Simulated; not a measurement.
**Charge state 0 of Zn_Si in SiO2 (P3_121)**

Aim: the structure, spin and electronic states of Zn_Si in SiO2 (P3_121) with charge 0. The model is a cell of 72 host atoms with 1 Si taken out and 1 Zn put in.

Calculated with an electronic-structure code; plane-wave PAW DFT, r2SCAN; relaxation and single points of a defect supercell.

### 1. Starting point

The cell holds 72 atoms: 23 Si, 48 O and 1 Zn. Cell: a = 9.842 Å, b = 9.842 Å, c = 10.833 Å, α = 90.0°, β = 90.0°, γ = 120.0°. It derives from SiO2 (space group P3_121). Nearest the centre at fractional (0.266, 0.266, 0.500): Zn10 at 0.00 Å, O9 at 1.61 Å, O14 at 1.61 Å, O16 at 1.62 Å, O4 at 1.62 Å, Si30 at 3.06 Å, Si38 at 3.06 Å, Si12 at 3.06 Å.

Structure file:

```xyz
72
Lattice="9.8422 0.0000 0.0000 -4.9211 8.5236 0.0000 0.0000 0.0000 10.8331" Properties=species:S:1:pos:R:3 pbc="T T T"
Si    1.3066    2.2631    0.0000
Si   -1.1539    1.9987    3.6110
Si    2.3079    0.0000    1.8055
O     0.3072    1.7610    4.2497
O     0.7818    3.6474    0.6387
O    -1.0891    3.1152    2.4442
O     1.3715    1.1466    1.1668
O     3.2424    0.6144    2.9723
O     2.7678    2.5008    4.7778
Zn    1.3066    2.2631    5.4165
Si   -1.1539    1.9987    9.0276
Si    2.3079    0.0000    7.2220
O     0.3072    1.7610    9.6663
O     0.7818    3.6474    6.0552
O    -1.0891    3.1152    7.8608
O     1.3715    1.1466    6.5833
O     3.2424    0.6144    8.3889
O     2.7678    2.5008   10.1944
Si   -1.1539    6.5249    0.0000
Si   -3.6145    6.2605    3.6110
Si   -0.1527    4.2618    1.8055
O    -2.1533    6.0228    4.2497
O    -1.6787    7.9092    0.6387
O    -3.5496    7.3770    2.4442
O    -1.0891    5.4084    1.1668
O     0.7818    4.8762    2.9723
O     0.3072    6.7626    4.7778
Si   -1.1539    6.5249    5.4165
Si   -3.6145    6.2605    9.0276
Si   -0.1527    4.2618    7.2220
O    -2.1533    6.0228    9.6663
O    -1.6787    7.9092    6.0552
O    -3.5496    7.3770    7.8608
O    -1.0891    5.4084    6.5833
O     0.7818    4.8762    8.3889
O     0.3072    6.7626   10.1944
Si    6.2277    2.2631    0.0000
Si    3.7672    1.9987    3.6110
Si    7.2290    0.0000    1.8055
O     5.2283    1.7610    4.2497
O     5.7029    3.6474    0.6387
O     3.8320    3.1152    2.4442
O     6.2926    1.1466    1.1668
O     8.1635    0.6144    2.9723
O     7.6889    2.5008    4.7778
Si    6.2277    2.2631    5.4165
Si    3.7672    1.9987    9.0276
Si    7.2290    0.0000    7.2220
O     5.2283    1.7610    9.6663
O     5.7029    3.6474    6.0552
O     3.8320    3.1152    7.8608
O     6.2926    1.1466    6.5833
O     8.1635    0.6144    8.3889
O     7.6889    2.5008   10.1944
Si    3.7672    6.5249    0.0000
Si    1.3066    6.2605    3.6110
Si    4.7684    4.2618    1.8055
O     2.7678    6.0228    4.2497
O     3.2424    7.9092    0.6387
O     1.3715    7.3770    2.4442
O     3.8320    5.4084    1.1668
O     5.7029    4.8762    2.9723
O     5.2283    6.7626    4.7778
Si    3.7672    6.5249    5.4165
Si    1.3066    6.2605    9.0276
Si    4.7684    4.2618    7.2220
O     2.7678    6.0228    9.6663
O     3.2424    7.9092    6.0552
O     1.3715    7.3770    7.8608
O     3.8320    5.4084    6.5833
O     5.7029    4.8762    8.3889
O     5.2283    6.7626   10.1944
```

The host's dielectric constants go in as inputs: (2.49, 2.49, 2.52) for the electrons alone, (4.64, 4.64, 4.86) with the ions, computed on the host (DFPT, PBEsol, on the r2SCAN cell), and a cell off the functional's own equilibrium shifts the ionic part.

The cell's shortest repeat is 9.8 Å.

### 2. Geometry, r2SCAN

Random displacements of about 0.05 Å break the site symmetry at the start, so that the relaxation can reach a distorted minimum if there is one. Forces are taken at one point at (¼, ¼, ¼).

File q0.relax/input.yaml:

```yaml
crystal:
  lattice:
    - [4.92110207, 0.0, 0.0]
    - [-2.46055103, 4.2617994, 0.0]
    - [0.0, 0.0, 5.41653476]
  atoms:
    - { symbol: Si, position: [0.53102872, 0.53102872, 0.0] }
    - { symbol: Si, position: [0.0, 0.46897128, 0.66666667] }
    - { symbol: Si, position: [0.46897128, 0.0, 0.33333333] }
    - { symbol: O, position: [0.26903805, 0.413213, 0.78458424] }
    - { symbol: O, position: [0.586787, 0.85582505, 0.11791757] }
    - { symbol: O, position: [0.14417495, 0.73096195, 0.4512509] }
    - { symbol: O, position: [0.413213, 0.26903805, 0.21541576] }
    - { symbol: O, position: [0.73096195, 0.14417495, 0.5487491] }
    - { symbol: O, position: [0.85582505, 0.586787, 0.88208243] }
  supercell: [2, 2, 2]
  defects: [{ substitution: { at: 9, symbol: Zn } }]
basis:
  ecutwfc: 500
  xc_grid: 2
hamiltonian:
  xc: r2scan
  pseudopotentials: { kind: paw, paw: { folder: soft_1 } }
kpoints:
  mp_grid: { grid: [1, 1, 1], shift: [0.25, 0.25, 0.25] }
scf:
  occupations: { method: fixed }
  max_iter: 100
output:
  forces: true
  charged_corrections: { epsilon: [2.49, 2.49, 2.52], static_epsilon: [4.64, 4.64, 4.86] }
relax:
  f_tol: 0.02
  max_steps: 80
  random_displacement: { amplitude: 0.05, seed: 6929 }
checkpoint:
  write: "../q0.relax.run"
  compress: false
  write_wavefunctions: true
  write_every: 100000
```

Command:

```sh
> dft run input.yaml --threads 4 --pin off --max-ram 15073MiB --backend cpu --events-out ev --progress --plain --runs-dir out
```

Numbers of over 12 decimals in the logs are rounded to 6 here.

Log:

```text
[... repeated set-up lines and file paths are left out, and long positions are rounded to six places ...]
Engine: dft, x86_64-unknown-linux-gnu
Pseudopotentials: kind: paw
Pseudopotential: Si, paw, valence charge 4, recommended cutoff 500 eV (meta_gga), soft_1/Si.paw
Pseudopotential: O, paw, valence charge 6, recommended cutoff 500 eV (meta_gga), soft_1/O.paw
Pseudopotential: Zn, paw, valence charge 12, recommended cutoff 500 eV (meta_gga), soft_1/Zn.paw
Functional definition: r2SCAN
  parameter k0 = 0.174
  parameter k1 = 0.065
  parameter a1 = 4.9479
  exchange = r2scan_x(k0 = k0, k1 = k1, a1 = a1)
  correlation = r2scan_c
Crystal: 72 atoms, lattice volume = 908.797 Å³
Basis set: ecut = 500 eV, 23025 PW (Γ), exchange–correlation on 144×144×160 points (8 copies of the dense FFT grid, shifted against one another)
Bands: 268, of which v1, the nominal top of the filled ones, is band 196 counted from 1 (195 counted from 0)
Symmetry: 1 space group operations
k-points: 1
Non-local potential: Si, projectors of the file, l = 0: 2, l = 1: 2, l = 2: 1
Non-local potential: O, projectors of the file, l = 0: 2, l = 1: 2, l = 2: 1
Non-local potential: Zn, projectors of the file, l = 0: 2, l = 1: 2, l = 2: 3, l = 3: 1
PAW form: soft (Blöchl's): semilocal exchange-correlation on the pseudo side does not see the compensation charge
PAW frozen core: Si, regenerated for the run's functional (the file was generated under x = pbe(κ = 0.804, μ = 0.219515), c = pbe(β = 0.066725))
PAW frozen core: O, regenerated for the run's functional (the file was generated under x = pbe(κ = 0.804, μ = 0.219515), c = pbe(β = 0.066725))
PAW frozen core: Zn, regenerated for the run's functional (the file was generated under x = pbe(κ = 0.804, μ = 0.219515), c = pbe(β = 0.066725))
PAW one-centre angular grid: Si, 302 points (default); XC on 160 Gauss nodes
PAW one-centre angular grid: O, 302 points (default); XC on 160 Gauss nodes
PAW one-centre angular grid: Zn, 590 points (default); XC on 160 Gauss nodes
Initial density: superposition of atomic densities (chi_scale 0.1, normalization cell, long waves kept (reshape's long-wave potential 0.40 eV rms))
Initial wavefunctions: pseudopotential atomic-orbital guess
Functional: x = r2scan, c = r2scan; τ floored in thin density (d = 2e-4 eV/Å³)
SCF iter   1: F=—  HF=-45424.751398 eV  |F-HF|=—  |Δ(HF+E_count)|=         —  Δρ=1.34e-1  dr2=1.66e2  dr2_τ=1.60e1  ethr=3.10e-3  ⟨swp⟩=5.0  Hψ=972  notcnv=0  defer=70
preconditioner: auto → Resta (q_TF=auto, 2.372 Å⁻¹)  ε∞=2.6  [insulator: Δε(μ)=0.113 eV  Ē_g=19.238 eV  n_scr=212 (ndim 8)  ℏωp=24.4 eV  f_vac=0.006  ε∞_Penn≈2.6]
SCF iter   2: F=—  HF=-45393.042780 eV  |F-HF|=—  |Δ(HF+E_count)|=    3.17e1  Δρ=5.94e-2  dr2=2.10e1  dr2_τ=3.51e0  ethr=3.10e-3  ⟨swp⟩=4.0  Hψ=630  notcnv=0  defer=70
SCF iter   3: F=—  HF=-45393.448096 eV  |F-HF|=—  |Δ(HF+E_count)|=   4.05e-1  Δρ=4.36e-2  dr2=1.38e1  dr2_τ=6.44e-1  ethr=3.10e-3  ⟨swp⟩=4.0  Hψ=597  notcnv=0  defer=70
SCF iter   4: F=—  HF=-45394.578949 eV  |F-HF|=—  |Δ(HF+E_count)|=    1.13e0  Δρ=3.49e-2  dr2=1.03e1  dr2_τ=8.61e-1  ethr=3.10e-3  ⟨swp⟩=4.0  Hψ=418  notcnv=0  defer=70
SCF iter   5: F=—  HF=-45393.704474 eV  |F-HF|=—  |Δ(HF+E_count)|=   8.74e-1  Δρ=2.65e-2  dr2=5.15e0  dr2_τ=1.29e-1  ethr=2.63e-3  ⟨swp⟩=2.0  Hψ=282  notcnv=0  defer=70
SCF iter   6: F=—  HF=-45393.204802 eV  |F-HF|=—  |Δ(HF+E_count)|=   5.00e-1  Δρ=1.75e-2  dr2=2.72e0  dr2_τ=1.13e-1  ethr=1.31e-3  ⟨swp⟩=3.0  Hψ=336  notcnv=0  defer=70
SCF iter   7: F=—  HF=-45392.988587 eV  |F-HF|=—  |Δ(HF+E_count)|=   2.16e-1  Δρ=7.00e-3  dr2=2.21e-1  dr2_τ=1.75e-2  ethr=6.94e-4  ⟨swp⟩=3.0  Hψ=281  notcnv=0  defer=70
SCF iter   8: F=—  HF=-45392.967546 eV  |F-HF|=—  |Δ(HF+E_count)|=   2.10e-2  Δρ=4.18e-3  dr2=7.38e-2  dr2_τ=4.38e-3  ethr=5.63e-5  ⟨swp⟩=3.0  Hψ=353  notcnv=0  defer=70
SCF iter   9: F=—  HF=-45392.985591 eV  |F-HF|=—  |Δ(HF+E_count)|=   1.80e-2  Δρ=6.27e-3  dr2=3.31e-1  dr2_τ=1.67e-2  ethr=1.88e-5  ⟨swp⟩=4.0  Hψ=378  notcnv=0  defer=70  recentre
SCF iter  10: F=—  HF=-45392.962333 eV  |F-HF|=—  |Δ(HF+E_count)|=   2.33e-2  Δρ=1.86e-3  dr2=1.97e-2  dr2_τ=6.71e-4  ethr=1.88e-5  ⟨swp⟩=3.0  Hψ=360  notcnv=0  defer=70
SCF iter  11: F=—  HF=-45392.961869 eV  |F-HF|=—  |Δ(HF+E_count)|=   4.64e-4  Δρ=6.96e-4  dr2=3.63e-3  dr2_τ=1.72e-4  ethr=5.03e-6  ⟨swp⟩=2.0  Hψ=205  notcnv=0  defer=70
SCF iter  12: F=—  HF=-45392.962701 eV  |F-HF|=—  |Δ(HF+E_count)|=   8.32e-4  Δρ=8.67e-4  dr2=5.86e-3  dr2_τ=2.67e-4  ethr=9.25e-7  ⟨swp⟩=2.0  Hψ=418  notcnv=0  defer=70
SCF iter  13: F=—  HF=-45392.962523 eV  |F-HF|=—  |Δ(HF+E_count)|=   1.78e-4  Δρ=2.44e-4  dr2=5.97e-4  dr2_τ=2.86e-5  ethr=9.25e-7  ⟨swp⟩=1.0  Hψ=201  notcnv=0  defer=70
SCF iter  14: F=—  HF=-45392.962520 eV  |F-HF|=—  |Δ(HF+E_count)|=   3.00e-6  Δρ=1.21e-4  dr2=6.90e-5  dr2_τ=4.66e-6  ethr=1.52e-7  ⟨swp⟩=2.0  Hψ=205  notcnv=0  defer=70
SCF iter  15: F=—  HF=-45392.962527 eV  |F-HF|=—  |Δ(HF+E_count)|=   7.63e-6  Δρ=7.12e-5  dr2=4.24e-5  dr2_τ=2.93e-6  ethr=1.76e-8  ⟨swp⟩=2.0  Hψ=350  notcnv=0  defer=70
SCF iter  16: F=-45392.962522 eV  HF=-45392.962528 eV  |F-HF|=6.57e-6  |Δ(HF+E_count)|=   8.71e-7  Δρ=3.88e-5  dr2=8.98e-6  dr2_τ=8.37e-7  ethr=2.55e-9  ⟨swp⟩=3.0  Hψ=957  notcnv=0
SCF 1 converged in 16 iterations: F = -45392.962522 eV  dr2 = 8.98e-6
  greatest PAW one-centre occupation: 0.993 electrons in one spin orbital (limit 2), on the Zn atom at site 9 (counted from 0), in its partial waves of l = 2
relax step   1: F+E_penalty+E_count = -45392.96252164 eV  Δ(F+E_penalty+E_count) = +0.000e0 eV  max|allowed force component| = 8.357e0 eV/Å  Δτ_max = 0.0000 Å  (16 SCF iters, dr2 threshold 1.00e-5 eV, accepted)
[... the SCF cycles and remarks between the steps are left out from here to the last step ...]
relax step   2: F+E_penalty+E_count = -45396.44966678 eV  Δ(F+E_penalty+E_count) = -3.487e0 eV  max|allowed force component| = 3.943e0 eV/Å  Δτ_max = 0.1007 Å  (11 SCF iters, dr2 threshold 1.00e-4 eV, accepted)
relax step   3: F+E_penalty+E_count = -45398.43775631 eV  Δ(F+E_penalty+E_count) = -1.988e0 eV  max|allowed force component| = 1.451e0 eV/Å  Δτ_max = 0.2000 Å  (11 SCF iters, dr2 threshold 1.00e-4 eV, accepted)
relax step   4: F+E_penalty+E_count = -45398.78320462 eV  Δ(F+E_penalty+E_count) = -3.454e-1 eV  max|allowed force component| = 8.853e-1 eV/Å  Δτ_max = 0.2000 Å  (11 SCF iters, dr2 threshold 1.00e-4 eV, accepted)
relax step   5: F+E_penalty+E_count = -45398.81939343 eV  Δ(F+E_penalty+E_count) = -3.619e-2 eV  max|allowed force component| = 3.202e-1 eV/Å  Δτ_max = 0.1742 Å  (14 SCF iters, dr2 threshold 1.00e-4 eV, accepted)
relax step   6: F+E_penalty+E_count = -45398.87695604 eV  Δ(F+E_penalty+E_count) = -5.756e-2 eV  max|allowed force component| = 2.764e-1 eV/Å  Δτ_max = 0.1694 Å  (11 SCF iters, dr2 threshold 1.34e-5 eV, accepted)
relax step   7: F+E_penalty+E_count = -45398.89248687 eV  Δ(F+E_penalty+E_count) = -1.553e-2 eV  max|allowed force component| = 5.352e-2 eV/Å  Δτ_max = 0.0572 Å  (10 SCF iters, dr2 threshold 9.99e-6 eV, accepted)
relax step   8: F+E_penalty+E_count = -45398.89481535 eV  Δ(F+E_penalty+E_count) = -2.328e-3 eV  max|allowed force component| = 3.413e-2 eV/Å  Δτ_max = 0.0189 Å  (10 SCF iters, accepted)
SCF iter   1: F=—  HF=-45398.893512 eV  |F-HF|=—  |Δ(HF+E_count)|=         —  Δρ=5.27e-4  dr2=1.29e-3  dr2_τ=1.39e-2  ethr=3.69e-6  ⟨swp⟩=5.0  Hψ=534  notcnv=0  defer=70
SCF iter   2: F=—  HF=-45398.894498 eV  |F-HF|=—  |Δ(HF+E_count)|=   9.85e-4  Δρ=3.29e-4  dr2=6.44e-4  dr2_τ=3.07e-5  ethr=3.29e-7  ⟨swp⟩=2.0  Hψ=452  notcnv=0  defer=70
SCF iter   3: F=—  HF=-45398.894650 eV  |F-HF|=—  |Δ(HF+E_count)|=   1.53e-4  Δρ=5.78e-4  dr2=3.39e-3  dr2_τ=1.56e-4  ethr=1.64e-7  ⟨swp⟩=2.0  Hψ=356  notcnv=0  defer=67  recentre
SCF iter   4: F=—  HF=-45398.894479 eV  |F-HF|=—  |Δ(HF+E_count)|=   1.71e-4  Δρ=3.04e-4  dr2=9.19e-4  dr2_τ=4.75e-5  ethr=1.64e-7  ⟨swp⟩=2.0  Hψ=356  notcnv=0  defer=65
SCF iter   5: F=—  HF=-45398.894415 eV  |F-HF|=—  |Δ(HF+E_count)|=   6.46e-5  Δρ=7.17e-5  dr2=4.37e-5  dr2_τ=3.64e-6  ethr=1.64e-7  ⟨swp⟩=2.0  Hψ=327  notcnv=0  defer=65
SCF iter   6: F=—  HF=-45398.895188 eV  |F-HF|=—  |Δ(HF+E_count)|=   7.73e-4  Δρ=3.98e-5  dr2=9.52e-6  dr2_τ=8.79e-7  ethr=1.12e-8  ⟨swp⟩=2.0  Hψ=206  notcnv=0  defer=65
SCF iter   7: F=—  HF=-45398.895188 eV  |F-HF|=—  |Δ(HF+E_count)|=   4.10e-7  Δρ=1.72e-5  dr2=1.66e-6  dr2_τ=1.63e-7  ethr=2.43e-9  ⟨swp⟩=2.0  Hψ=354  notcnv=0  defer=65
SCF iter   8: F=—  HF=-45398.895189 eV  |F-HF|=—  |Δ(HF+E_count)|=   6.50e-7  Δρ=1.54e-5  dr2=2.51e-6  dr2_τ=1.54e-7  ethr=4.24e-10  ⟨swp⟩=2.0  Hψ=355  notcnv=0  defer=65
SCF iter   9: F=-45398.895189 eV  HF=-45398.895189 eV  |F-HF|=3.77e-8  |Δ(HF+E_count)|=   1.37e-7  Δρ=3.51e-6  dr2=7.61e-8  dr2_τ=6.57e-9  ethr=2.55e-11  ⟨swp⟩=3.0  Hψ=1003  notcnv=0
SCF 9 converged in 9 iterations: F = -45398.895189 eV  dr2 = 7.61e-8
relax step   9: F+E_penalty+E_count = -45398.89518879 eV  Δ(F+E_penalty+E_count) = -3.734e-4 eV  max|allowed force component| = 1.682e-2 eV/Å  Δτ_max = 0.0085 Å  (9 SCF iters, accepted)
NSCF: frozen V_eff on 1 k-points
the band table was solved once a step of the walk had ended and its energy, with any forces and stress, was formed, with the checks that follow a solve (1448 applications of the Hamiltonian). They found nothing against the state; [...]
iter 1 solved again at ethr=1.94e-11 eV; its pass at ethr=3.10e-3 eV (dr2=7.61e-8 eV) is discarded
SCF iter   1: F=—  HF=-45398.895189 eV  |F-HF|=—  |Δ(HF+E_count)|=         —  Δρ=3.51e-6  dr2=7.61e-8  dr2_τ=6.58e-9  ethr=1.94e-11  ⟨swp⟩=1.0  Hψ=747  notcnv=0
SCF iter   2: F=-45398.895189 eV  HF=-45398.895189 eV  |F-HF|=1.38e-8  |Δ(HF+E_count)|=   2.86e-8  Δρ=2.11e-6  dr2=3.49e-8  dr2_τ=1.89e-9  ethr=1.94e-11  ⟨swp⟩=4.0  Hψ=647  notcnv=0
SCF 10 converged in 2 iterations: F = -45398.895189 eV  dr2 = 3.49e-8
NSCF: frozen V_eff on 1 k-points
the band table was solved once a step of the walk had ended and its energy, with any forces and stress, was formed, with the checks that follow a solve (944 applications of the Hamiltonian). They found nothing against the state; [...]
SCF converged after 2 iterations
Free energy (F): -45398.895189 eV
Harris-Foulkes:  -45398.895189 eV  (|F-HF|=1.38e-8)
Internal energy: -45398.895189 eV  (E = F + TS)
E sigma→0 (E₀):  -45398.895189 eV
Fermi energy:    2.252561 eV
--- Per-component energies (eV) ---
  E_band       = -1939.847831
  E_kinetic    = 9488.570629
  E_local      = -25742.980999  (includes V_loc(G=0)·N_el)
  E_nonlocal   = 3793.031006
  E_hartree    = 9519.876035
  E_xc         = -4734.853718
  E_vxc        = -6217.940433  (∫ρ·V_xc dr)
  E_paw        = -21792.725161  (= ΣΔE_a)
  E_vpaw       = -2689.719617  (= ΣTr[D̂ρ^β])
  E_aug_tail   = 0.013602  (compensation charges beyond the density's cutoff)
  E_vtau       = 389.425322  (kinetic-family band-sum trace: ∫τ·v_τ [+ j·A + Jᵃ·Aᵃ] dr)
  E_ewald      = -15926.352831
  E_core_change = -3.473752  (= ΣΔE_core)
  E_smearing   = -0.000000  (= −TS)
  E_closure    = -0.000000  (closes the sum)
  Σ components = -45398.895189   (vs F -45398.895189, Δ=0.00e0)
--- Forces (eV/Å), atoms counted from 1 ---
  atom   1  Si    -0.00131789    -0.00108976    -0.00025375
  atom   2  Si     0.00742585     0.00070073     0.01677793
  [... 1 atom left out ...]
  atom   4  O     -0.00868743     0.00208359    -0.00119554
  [... 4 atoms left out ...]
  atom   9  O     -0.00967711    -0.00027543     0.00900780
  atom  10  Zn     0.00491396     0.00715858    -0.00040272
  [... 1 atom left out ...]
  atom  12  Si    -0.00431796     0.00374705    -0.01201446
  [... 1 atom left out ...]
  atom  14  O     -0.00072569    -0.00467872    -0.00342275
  [... 1 atom left out ...]
  atom  16  O      0.00542281    -0.00335498    -0.00136026
  [... 13 atoms left out ...]
  atom  30  Si     0.00192089     0.00463882     0.00281113
  [... 1 atom left out ...]
  atom  32  O      0.00751340    -0.01017839    -0.00411296
  [... 5 atoms left out ...]
  atom  38  Si     0.00392766     0.00303025    -0.00495595
  [... 34 atoms left out ...]
  max |Σ_I F_I| component: 1.33e-3 eV/Å
--- Band table (eV) ---
  k-point 0: bands = ["-18.1844", "-18.0499", "-18.0041", "-17.9608", [... 260 left out ...] "14.8566", "14.9428", "15.0286", "15.0408"]
--- Relaxed structure (9 steps of the walk, 9 accepted, 0 SCFs on fresh bases) ---
  F+E_penalty+E_count = -45398.89518879 eV   max|allowed force component| = 1.682e-2 eV/Å
  atoms:
    - { symbol: Si, position: [0.268537, 0.268858, -0.000311] }
    - { symbol: Si, position: [0.005488, 0.237109, 0.325925] }
    [... 1 atom left out ...]
    - { symbol: O, position: [0.146523, 0.205301, 0.361616] }
    [... 4 atoms left out ...]
    - { symbol: O, position: [0.449637, 0.271397, 0.453450] }
    - { symbol: Zn, position: [0.273183, 0.273199, 0.499700] }
    [... 1 atom left out ...]
    - { symbol: Si, position: [0.236352, 0.005368, 0.673201] }
    [... 1 atom left out ...]
    - { symbol: O, position: [0.272896, 0.450258, 0.546344] }
    [... 1 atom left out ...]
    - { symbol: O, position: [0.203512, 0.145644, 0.637351] }
    [... 13 atoms left out ...]
    - { symbol: Si, position: [0.224209, 0.509647, 0.668081] }
    [... 1 atom left out ...]
    - { symbol: O, position: [0.287596, 0.938744, 0.555861] }
    [... 5 atoms left out ...]
    - { symbol: Si, position: [0.509017, 0.223979, 0.331074] }
    [... 34 atoms left out ...]
```

It took 4.1 min on 4 threads of Intel Xeon Platinum 8259CL at 2.50GHz (Skylake/Cascade Lake), shared host; peak memory 2.3 GiB.

Relaxation path:

```tsv
step	energy less that of the first step (eV)	largest force component (eV/Å)
1	0.0000	8.3570
2	-3.4871	3.9435
3	-5.4752	1.4506
4	-5.8207	0.8853
5	-5.8569	0.3202
6	-5.9144	0.2764
7	-5.9300	0.0535
8	-5.9323	0.0341
9	-5.9327	0.0168
```

The atoms that moved most (Å, from the sites as typed, ahead of the random displacement, the mean shift of all atoms taken out):

```tsv
atom	dx	dy	dz	length
O9	0.325	-0.187	0.138	0.400
O14	-0.309	0.191	-0.133	0.387
O4	0.127	-0.011	-0.328	0.352
O16	-0.082	0.095	0.325	0.349
O40	0.206	-0.038	-0.137	0.251
O34	-0.138	0.157	0.135	0.250
Si38	0.143	-0.089	-0.020	0.170
Si30	-0.146	0.082	0.019	0.169
```

The largest force component ends at 0.0168 eV/Å, within the tolerance of 0.02 eV/Å. The energy fell by 5.93 eV, counted from the randomly displaced start.

Neighbours of Zn10 at the end:

```tsv
atom	distance (Å)
O14	1.816
O9	1.816
O4	1.845
O16	1.846
Si12	3.108
Si2	3.111
Si38	3.175
Si30	3.178
```

(Part 1 of 2 ends here.)

[Logs are printed without paths, hosts, clocks, repeated set-up lines and the standing remarks that a program may print on its own settings, such as how far it seeks lower states.]

[Hosts, paths, dates, database ids (printed as entryN), source tags and the programs' standing remarks are cut or masked in the printed files.]

[A defect's name tells the site on which it was built; relaxed atoms can leave that site.]

[For some hosts the program warned that the k-mesh of the response run may be too coarse for force constants and the static dielectric constant; such warnings are not shown here.]
